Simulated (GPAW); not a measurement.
## Core-hole calculation of the Cl K edge in ZrCl (P-3m1)

Aim: the near-edge shape at the Cl K edge of ZrCl (P-3m1), and what the core hole does to it.

Main program and level: GPAW 26.7.0; X-ray absorption from dipole matrix elements to empty bands, plane-wave PAW LDA.

## (1) The starting structure

Symmetry: P-3m1, No. 164, trigonal system. Conventional cell: a = 3.347 Å, b = 3.347 Å, c = 9.568 Å, α = 90.00°, β = 90.00°, γ = 120.00°. Nearest to Zr lie 3 Cl at 2.64 Å. Nearest to Cl lie 3 Zr at 2.64 Å. Farther neighbours and most contacts between anions are not listed.

## (2) Ground state of the crystal

A plain self-consistent run shows whether there is a gap, which decides the set-up of the core-hole run.

Input file scf.py:

```python
import numpy as np
from ase import Atoms
from ase.parallel import parprint, paropen
from gpaw import GPAW, PW, FermiDirac, Mixer, MixerDif, setup_paths
from gpaw.test import gen
setup_paths.insert(0, '.')
gen('Cl', name='nch1s', xcname='LDA', corehole=(1, 0, 0), write_xml=True)
from gpaw.mpi import world
world.barrier()

atoms = Atoms('Zr2Cl2',
    cell=[[3.34721105, 0, 0],
     [-1.67360552, 2.8987698, 0],
     [0, 0, 9.5681473]],
    scaled_positions=[[0.33333333, 0.66666667, 0.36887481],
     [0.66666667, 0.33333333, 0.63112519],
     [0.33333333, 0.66666667, 0.8190517],
     [0.66666667, 0.33333333, 0.1809483]],
    pbc=True)
atoms.calc = calc = GPAW(legacy_gpaw=True, mode=PW(430), xc='LDA', setups={2: 'nch1s'},
    kpts={'size': (9, 9, 3), 'gamma': True}, occupations=FermiDirac(0.05),
    charge=0, mixer=Mixer(0.1, 5, 50), maxiter=150,
    convergence={'density': 0.0001}, txt='scf.txt')
energy = atoms.get_potential_energy() + calc.get_reference_energy()
ef = calc.get_fermi_level()
out = dict(energy=energy, fermi=ef, forces=atoms.get_forces().tolist())
parprint(f'all-electron energy {energy:.4f} eV, Fermi level {ef:.4f} eV')
ev = np.array([[calc.get_eigenvalues(k, s) for k in range(len(calc.get_ibz_k_points()))] for s in range(calc.get_number_of_spins())])
out['homo'], out['lumo'], out['counts'] = ev[ev < ef].max(), ev[ev > ef].min(), sorted(set((ev < ef).sum((0, 2)).tolist()))
out['filled'] = (ev[:, 0] < ef).sum(1).tolist()
import json
with paropen('out.json', 'w') as f:
    json.dump(out, f)
```

The run is started by

```sh
> OMP_NUM_THREADS=1 mpirun -n 4 gpaw python scf.py
```

Numbers of over 12 decimals in the logs are rounded to 6 here.

The program printed:

```text
Input parameters:
  convergence: {density: 0.0001}
  kpts: {gamma: True,
         size: (9, 9, 3)}
  maxiter: 150
  mixer: {backend: pulay,
          beta: 0.1,
          method: separate,
          nmaxold: 5,
          weight: 50}
  mode: {ecut: 430.0,
         name: pw}
  occupations: {fixmagmom: False,
                name: fermi-dirac,
                width: 0.05}
  setups: {2: nch1s}

Initialize ...

[... PAW data sets ...]

Reference energy: -220611.384661  # eV

Spin-paired calculation

[... convergence settings ...]
Symmetries present (total): 1
  [... symmetry matrices ...]

243 k-points: 9 x 9 x 3 Monkhorst-Pack grid
122 k-points in the irreducible part of the Brillouin zone
       k-points in crystal coordinates                weights
   0:     0.00000000    0.00000000    0.00000000          1/243
   1:     0.00000000    0.00000000    0.33333333          2/243
   2:     0.00000000    0.11111111   -0.33333333          2/243
   3:     0.00000000    0.11111111    0.00000000          2/243
   4:     0.00000000    0.11111111    0.33333333          2/243
   5:     0.00000000    0.22222222   -0.33333333          2/243
   6:     0.00000000    0.22222222    0.00000000          2/243
   7:     0.00000000    0.22222222    0.33333333          2/243
   8:     0.00000000    0.33333333   -0.33333333          2/243
   9:     0.00000000    0.33333333    0.00000000          2/243
          ...
 121:     0.44444444    0.44444444    0.33333333          2/243

Wave functions: Plane wave expansion
  Cutoff energy: 430.000 eV
  Number of coefficients (min, max): 1851, 1904
  Pulay-stress correction: 0.000000 eV/Ang^3 (de/decut=0.000000)
  Using FFTW library
  Wavefunction extrapolation:
    Improved wavefunction reuse through dual PAW basis

Occupation numbers: Fermi-Dirac:
  width: 0.0500  # eV

Eigensolver
   Davidson(niter=2)

Densities:
  Coarse grid: 18*18*48 grid
  Fine grid: 36*36*96 grid
  Total Charge: 0.000000

Density mixing:
  Method: separate
  Backend: pulay
  Linear mixing parameter: 0.1
  old densities: 5
  Width of damping distribution: 1.1
  Damping of long wavelength oscillations: 50

[... Hamiltonian set-up ...]
Number of atoms: 4
Number of atomic orbitals: 34
Number of bands in calculation: 27
Number of valence electrons: 38
Bands to converge: occupied

... initialized

Initializing position-dependent things.

Density initialized from atomic densities
Creating initial wave functions:
  27 bands from LCAO basis set

        Cl

           Zr

        Zr

           Cl

Atomic positions and initial magnetic moments

Positions:
   0 Zr    -0.000000    1.932513    3.529449    ( 0.0000,  0.0000,  0.0000)
   1 Zr     1.673606    0.966257    6.038699    ( 0.0000,  0.0000,  0.0000)
   2 Cl    -0.000000    1.932513    7.836807    ( 0.0000,  0.0000,  0.0000)
   3 Cl     1.673606    0.966257    1.731340    ( 0.0000,  0.0000,  0.0000)

Unit cell:
           periodic     x           y           z      points  spacing
  1. axis:    yes    3.347211    0.000000    0.000000    18     0.1610
  2. axis:    yes   -1.673606    2.898770    0.000000    18     0.1610
  3. axis:    yes    0.000000    0.000000    9.568147    48     0.1993

  Lengths:   3.347211   3.347211   9.568147
  Angles:   90.000000  90.000000 120.000000

Effective grid spacing dv^(1/3) = 0.1814

iter:   1   -26.954196
iter:   2   -26.416622   -0.72  -1.26
iter:   3   -26.095982   -1.13  -1.36
iter:   4   -26.021688   -1.81  -1.57
iter:   5   -26.000640   -1.96  -1.74
iter:   6   -26.017090   -2.38  -2.04
iter:   7   -26.008239c  -2.41  -2.24
iter:   8   -26.002747c  -3.87  -2.48
iter:   9   -26.000362c  -3.28  -2.71
iter:  10   -25.999987c  -4.07  -2.99
iter:  11   -25.999986c  -4.97  -3.57
iter:  12   -25.999982c  -5.62  -3.61
iter:  13   -25.999982c  -5.92  -3.85
iter:  14   -25.999982c  -6.65  -3.94
iter:  15   -25.999982c  -7.00  -4.15c
iter:  16   -25.999982c  -7.24  -4.31c
iter:  17   -25.999982c  -8.07c -4.40c

Converged after 17 iterations.

Dipole moment: (-0.000003, 0.000002, -0.000012) |e|*Ang

Energy contributions relative to reference atoms: (reference = -220611.384661)

Kinetic:         +8.129298
Potential:      -11.089556
External:        +0.000000
XC:             -23.588639
Entropy (-ST):   -0.023446
Local:           +0.560638
SIC:             +0.000000
--------------------------
Free energy:    -26.011705
Extrapolated:   -25.999982

Showing only first 2 kpts
 Kpt  Band  Eigenvalues  Occupancy
  0    17      5.29122    2.00000
  0    18      7.24644    0.00000
  0    19      7.38892    0.00000
  0    20      7.38892    0.00000

  1    17      5.07760    2.00000
  1    18      7.27651    0.00000
  1    19      7.39211    0.00000
  1    20      7.39211    0.00000

Fermi level: 6.59605

No gap
No difference between direct/indirect transitions

Forces in eV/Ang:
  0 Zr   -0.00001    0.00001   -0.25116
  1 Zr    0.00001   -0.00001    0.25125
  2 Cl    0.00000   -0.00000   -0.53325
  3 Cl   -0.00000    0.00000    0.53305
Scalar-relativistic atomic LDA calculation for Cl (Chlorine, Z=17)
Core hole in 1s state (1s occupation: 2.0)
450 radial gridpoints.
|------------------------------------------------|
|------------------------------------------------|
[... the atom generator's iteration count ...]

Energy contributions:
-------------------------
Kinetic:     +461.711596
XC:           -26.712365
Potential:   -895.068763
-------------------------
Total:       -460.069532

state      eigenvalue         ekin         rmax
-----------------------------------------------
1s^2.0 :  -100.742161   137.761138        0.060
2s^2.0 :    -9.249220    21.499282        0.363
2p^6.0 :    -7.042117    20.643037        0.301
3s^2.0 :    -0.760282     3.449200        1.278
3p^5.0 :    -0.319739     2.486826        1.424
-----------------------------------------------
(units: Bohr and Hartree)

Generating PAW setup
Kinetic energy of the core from tauc = 443.785911
Cutoffs:
rc(s)=1.500
rc(p)=1.500
rc(d)=1.500
rc(vbar)=1.350
rc(comp)=1.500
rc(nct)=1.500

Kinetic energy of the core states: 442.379064
Charge: 0.0
Core electrons: 10.0
Valence electrons: 7.0
Pseudo-core charge: 0.174518
Shape function alpha=4.444
Pseudo-electron charge 7.502891
state    eigenvalue         norm
--------------------------------
3s(2) :    -0.760282     1.143215
*s    :     0.239718
3p(5) :    -0.319739     1.008389
*p    :     0.680261
*d    :     0.000000
--------------------------------

Diagonalizing with gridspacing h=0.050

state   all-electron     PAW
-------------------------------
3s:      -0.760282    -0.760987
3p:      -0.319739    -0.320416
*d:                    0.046341
*f:                    0.076040
-------------------------------
all-electron energy -220637.3846 eV, Fermi level 6.5961 eV
```

Wall time 38 s (4 MPI ranks of Intel Xeon 6975P-C (Granite Rapids), shared host); peak memory 0.23 GiB; 2.5 min of CPU time.

The mesh shows no gap, so the system is treated as a metal and the core electron is put at the Fermi level (neutral cell).

## (3) Spectrum without a core hole, Cl atom 3

This cheap baseline ignores the attraction of the hole: it shows the absorber's empty states as they are in the ground state. The data set with a hole of occupation 0 only carries the core orbital.

The absorber has 3 Zr at 2.64 Å (pyramidal, site symmetry 3m).

Input file xas.py:

```python
import numpy as np
from ase import Atoms
from ase.parallel import parprint, paropen
from gpaw import GPAW, PW, FermiDirac, Mixer, MixerDif, setup_paths
from gpaw.test import gen
setup_paths.insert(0, '.')
gen('Cl', name='nch1s', xcname='LDA', corehole=(1, 0, 0), write_xml=True)
from gpaw.mpi import world
world.barrier()

atoms = Atoms('Zr2Cl2',
    cell=[[3.34721105, 0, 0],
     [-1.67360552, 2.8987698, 0],
     [0, 0, 9.5681473]],
    scaled_positions=[[0.33333333, 0.66666667, 0.36887481],
     [0.66666667, 0.33333333, 0.63112519],
     [0.33333333, 0.66666667, 0.8190517],
     [0.66666667, 0.33333333, 0.1809483]],
    pbc=True)
atoms.calc = calc = GPAW(legacy_gpaw=True, mode=PW(430), xc='LDA', setups={2: 'nch1s'},
    kpts={'size': (12, 12, 4), 'gamma': True}, occupations=FermiDirac(0.1),
    charge=0, mixer=Mixer(0.1, 5, 50), maxiter=150,
    convergence={'density': 0.0001}, txt='scf.txt')
energy = atoms.get_potential_energy() + calc.get_reference_energy()
ef = calc.get_fermi_level()
out = dict(energy=energy, fermi=ef, forces=atoms.get_forces().tolist())
parprint(f'all-electron energy {energy:.4f} eV, Fermi level {ef:.4f} eV')
ev = np.array([[calc.get_eigenvalues(k, s) for k in range(len(calc.get_ibz_k_points()))] for s in range(calc.get_number_of_spins())])
out['homo'], out['lumo'], out['counts'] = ev[ev < ef].max(), ev[ev > ef].min(), sorted(set((ev < ef).sum((0, 2)).tolist()))
out['filled'] = (ev[:, 0] < ef).sum(1).tolist()

from ase.units import Ha
from gpaw.xas import dipole_matrix_elements
nb = int(calc.get_number_of_electrons() / 2) + 68
top, nb = nb, nb + 8 + nb // 12
nscf = calc.fixed_density(kpts={'size': (7, 7, 2), 'gamma': True}, nbands=nb,
    convergence={'bands': top, 'eigenstates': 1e-5}, maxiter=60, txt='nscf.txt')
cell = atoms.cell.array
ops = [cell.T @ U.T @ np.linalg.inv(cell.T) for U in nscf.wfs.kd.symmetry.op_scc]
E = np.arange(-25, 34, 0.1)
fwhm = np.interp(E, [4, 25], [0.9, 3.5])
Y, X, zero, highest = 0, 0, 1e9, 1e9
for spin in range(nscf.get_number_of_spins()):
    wfs = nscf.wfs
    A = dipole_matrix_elements(wfs.setups[2])
    eps = np.zeros((wfs.kd.nibzkpts, nb))
    d = np.zeros((3, A.shape[1], wfs.kd.nibzkpts, nb), complex)
    for kpt in wfs.kpt_u:
        if kpt.s == spin and 2 in kpt.P_ani:
            eps[kpt.k] = kpt.eps_n * Ha
            d[:, :, kpt.k] = (kpt.weight * wfs.nspins / 2) ** 0.5 * np.inner(A, kpt.P_ani[2])
    world.sum(eps)
    world.sum(d)
    T = np.einsum('amkn,bmkn->abkn', d, d.conj()).real
    T = sum(np.einsum('ai,ijkn,bj->abkn', R, T, R) for R in ops) / len(ops)
    empty = eps > ef
    zero, highest = min(zero, eps[empty].min()), min(highest, eps[:, top - 1].min())
    lines = [(eps, T, empty)] if spin == 0 else lines + [(eps, T, empty)]
for eps, T, empty in lines:
    f = np.einsum('aakn->akn', T).reshape(3, -1)
    x = eps.ravel() - zero
    w = np.interp(x, E, fwhm) / 2.35482
    g = np.exp(-0.5 * ((E[:, None] - x) / w) ** 2) / (w * (2 * np.pi) ** 0.5)
    Y = Y + (f * empty.ravel()) @ g.T
    X = X + (f * ~empty.ravel()) @ g.T
out.update(E=E.round(2).tolist(), xas=Y.tolist(), xes=X.tolist(), zero=zero, valid=highest - zero, nk=len(eps), nb=nb)
for i in range(0, len(E), 10):
    parprint(f'{E[i]:7.2f}', *(f'{v:10.3e}' for v in Y[:, i]))
import json
with paropen('out.json', 'w') as f:
    json.dump(out, f)
```

The run is started by

```sh
> OMP_NUM_THREADS=1 mpirun -n 4 gpaw python xas.py
```

The program printed:

```text
Input parameters:
  convergence: {density: 0.0001}
  kpts: {gamma: True,
         size: (12, 12, 4)}
  maxiter: 150
  mixer: {backend: pulay,
          beta: 0.1,
          method: separate,
          nmaxold: 5,
          weight: 50}
  mode: {ecut: 430.0,
         name: pw}
  occupations: {fixmagmom: False,
                name: fermi-dirac,
                width: 0.1}
  setups: {2: nch1s}

Initialize ...

[...]
*p    :     0.680261
*d    :     0.000000
--------------------------------

Diagonalizing with gridspacing h=0.050

state   all-electron     PAW
-------------------------------
3s:      -0.760282    -0.760987
3p:      -0.319739    -0.320416
*d:                    0.046341
*f:                    0.076040
-------------------------------
all-electron energy -220637.3905 eV, Fermi level 6.6095 eV
[...]
32.00  1.866e-06  1.866e-06  2.395e-06
  33.00  1.783e-06  1.783e-06  2.203e-06
[key lines of the parts left out:]
Converged after 16 iterations.
Dipole moment: (0.000000, -0.000000, 0.000000) |e|*Ang
Free energy:    -26.039560
Fermi level: 6.60950
```

The job ended after 2 min (4 MPI ranks; peak memory 0.4 GiB; 8.1 min of CPU time).

The Cl K spectrum, Cl atom 3, no core hole (energy from the lowest empty level; intensity scaled to a mean of 1 over the first 20 eV; polarised curves are means over the symmetry-equivalent atoms):

```csv
E (eV),isotropic,ε ⊥ c,ε ∥ c
-2.0,0.00,0.00,0.00
-1.5,0.00,0.00,0.00
-1.0,0.00,0.00,0.00
-0.5,0.03,0.03,0.03
0.0,0.16,0.17,0.13
0.5,0.44,0.55,0.23
1.0,0.85,1.12,0.31
1.5,0.75,0.96,0.32
2.0,0.66,0.64,0.70
2.5,1.21,1.05,1.55
3.0,1.68,1.50,2.05
3.5,1.83,1.71,2.05
4.0,1.31,1.18,1.58
4.5,0.58,0.51,0.70
5.0,0.44,0.40,0.50
5.5,0.77,0.70,0.89
6.0,1.13,0.90,1.61
6.5,1.27,0.79,2.24
7.0,1.15,0.69,2.07
7.5,1.04,0.84,1.43
8.0,1.22,1.20,1.26
8.5,1.48,1.56,1.31
9.0,1.51,1.71,1.12
9.5,1.44,1.72,0.87
10.0,1.36,1.69,0.72
10.5,1.23,1.54,0.62
11.0,1.05,1.29,0.56
11.5,0.91,1.09,0.56
12.0,0.86,0.98,0.61
12.5,0.83,0.91,0.67
13.0,0.80,0.84,0.72
13.5,0.77,0.77,0.77
14.0,0.74,0.71,0.82
14.5,0.73,0.66,0.86
15.0,0.73,0.64,0.90
15.5,0.74,0.65,0.92
16.0,0.78,0.69,0.95
16.5,0.83,0.75,1.00
17.0,0.89,0.80,1.07
17.5,0.96,0.86,1.14
18.0,1.01,0.93,1.18
18.5,1.07,1.01,1.17
19.0,1.10,1.09,1.13
19.5,1.12,1.15,1.06
20.0,1.11,1.18,0.99
20.5,1.08,1.17,0.91
21.0,1.04,1.13,0.86
21.5,1.00,1.08,0.83
22.0,0.97,1.04,0.85
22.5,0.96,1.00,0.89
23.0,0.96,0.98,0.92
23.5,0.97,0.97,0.95
24.0,0.97,0.97,0.97
24.5,0.98,0.98,0.97
25.0,0.98,0.99,0.98
25.5,1.00,0.99,1.00
26.0,1.01,1.00,1.03
26.5,1.02,1.00,1.07
27.0,1.02,0.99,1.10
27.5,1.02,0.97,1.12
28.0,1.02,0.96,1.14
28.5,1.02,0.95,1.16
29.0,1.02,0.94,1.19
29.5,1.03,0.94,1.21
30.0,1.03,0.93,1.23
30.5,1.02,0.92,1.23
31.0,1.01,0.91,1.21
31.5,0.99,0.89,1.17
32.0,0.96,0.87,1.12
```

Main maxima below 24 eV (height): 1.2 eV (0.88), 3.4 eV (1.83), 6.5 eV (1.27), 8.8 eV (1.53) and 19.6 eV (1.12). A K edge sees empty p states; the first features are Cl p mixed into the empty d states of the Zr neighbours, and the broad ones above probably into the cations' higher empty bands.

The same matrix elements for filled bands give the Cl K emission of Cl atom 3 (ground-state approximation; energy from the lowest empty level, largest value 1):

```csv
E (eV),emission
-24.00,0.00
-23.25,0.00
-22.50,0.00
-21.75,0.00
-21.00,0.00
-20.25,0.00
-19.50,0.00
-18.75,0.00
-18.00,0.00
-17.25,0.00
-16.50,0.00
-15.75,0.00
-15.00,0.00
-14.25,0.00
-13.50,0.00
-12.75,0.00
-12.00,0.00
-11.25,0.00
-10.50,0.00
-9.75,0.00
-9.00,0.00
-8.25,0.00
-7.50,0.02
-6.75,0.32
-6.00,0.70
-5.25,1.00
-4.50,0.78
-3.75,0.34
-3.00,0.02
-2.25,0.06
-1.50,0.08
-0.75,0.05
0.00,0.01
0.75,0.00
1.50,0.00
2.25,0.00
3.00,0.00
```

Emission maxima: -5.4 eV (1.00) and -1.6 eV (0.08).

## (4) Reference energy of the supercell

The photon energy needs a difference of total energies, so the cell and mesh of the coming hole run are first run without a hole.

Edit scf.py of step 2 so:

```diff
@@ -10,13 +10,25 @@
 
-atoms = Atoms('Zr2Cl2',
-    cell=[[3.34721105, 0, 0],
-     [-1.67360552, 2.8987698, 0],
-     [0, 0, 9.5681473]],
-    scaled_positions=[[0.33333333, 0.66666667, 0.36887481],
-     [0.66666667, 0.33333333, 0.63112519],
-     [0.33333333, 0.66666667, 0.8190517],
-     [0.66666667, 0.33333333, 0.1809483]],
+atoms = Atoms('Zr8Cl8',
+    cell=[[-3.34721105, -5.7975396, 0],
+     [-6.6944221, 0, 0],
+     [0, 0, -9.5681473]],
+    scaled_positions=[[0.66666667, 0.16666667, 0.63112519],
+     [0.66666667, 0.66666667, 0.63112519],
+     [0.16666667, 0.16666667, 0.63112519],
+     [0.16666667, 0.66666667, 0.63112519],
+     [0.83333333, 0.83333333, 0.36887481],
+     [0.83333333, 0.33333333, 0.36887481],
+     [0.33333333, 0.83333333, 0.36887481],
+     [0.33333333, 0.33333333, 0.36887481],
+     [0.66666667, 0.16666667, 0.1809483],
+     [0.66666667, 0.66666667, 0.1809483],
+     [0.16666667, 0.16666667, 0.1809483],
+     [0.16666667, 0.66666667, 0.1809483],
+     [0.83333333, 0.83333333, 0.8190517],
+     [0.83333333, 0.33333333, 0.8190517],
+     [0.33333333, 0.83333333, 0.8190517],
+     [0.33333333, 0.33333333, 0.8190517]],
     pbc=True)
-atoms.calc = calc = GPAW(legacy_gpaw=True, mode=PW(430), xc='LDA', setups={2: 'nch1s'},
-    kpts={'size': (9, 9, 3), 'gamma': True}, occupations=FermiDirac(0.05),
+atoms.calc = calc = GPAW(legacy_gpaw=True, mode=PW(430), xc='LDA', setups={8: 'nch1s'},
+    kpts={'size': (3, 3, 2), 'gamma': True}, occupations=FermiDirac(0.1),
     charge=0, mixer=Mixer(0.1, 5, 50), maxiter=150,
```

The run is started by

```sh
> OMP_NUM_THREADS=1 mpirun -n 4 gpaw python scf.py
```

The program printed:

```text
Input parameters:
  convergence: {density: 0.0001}
  kpts: {gamma: True,
         size: (3, 3, 2)}
  maxiter: 150
  mixer: {backend: pulay,
          beta: 0.1,
          method: separate,
          nmaxold: 5,
          weight: 50}
  mode: {ecut: 430.0,
         name: pw}
  occupations: {fixmagmom: False,
                name: fermi-dirac,
                width: 0.1}
  setups: {8: nch1s}

Initialize ...

[...]
3s(2) :    -0.760282     1.143215
*s    :     0.239718
3p(5) :    -0.319739     1.008389
*p    :     0.680261
*d    :     0.000000
--------------------------------

Diagonalizing with gridspacing h=0.050

state   all-electron     PAW
-------------------------------
3s:      -0.760282    -0.760987
3p:      -0.319739    -0.320416
*d:                    0.046341
*f:                    0.076040
-------------------------------
all-electron energy -882549.6051 eV, Fermi level 6.6284 eV
[key lines of the parts left out:]
Converged after 23 iterations.
Dipole moment: (0.000000, 0.000000, -0.000000) |e|*Ang
Free energy:   -104.198192
Fermi level: 6.62840
```

The job ended after 75 s (4 MPI ranks; peak memory 0.38 GiB).

Reference energy: -882549.605 eV with the cores included.

[end of part 1 of 3]

[Banner, clock and machine lines of the logs are left out without a mark of their own.]

[Logs are printed without paths, hosts, clocks, repeated set-up lines and the standing remarks that a program may print on its own settings, such as how far it seeks lower states.]

[Hosts, paths, dates, database ids (printed as entryN), source tags and the programs' standing remarks are cut or masked in the printed files.]

[Lists of maxima count a maximum above −3 eV only where it reaches 4 % of the highest in the window and stands out from its surroundings by 2 % of it (1.5 % where it reaches 55 %); shoulders and weaker maxima are passed over, and of the rest the first, up to two pre-edge ones and the few strongest are named.]
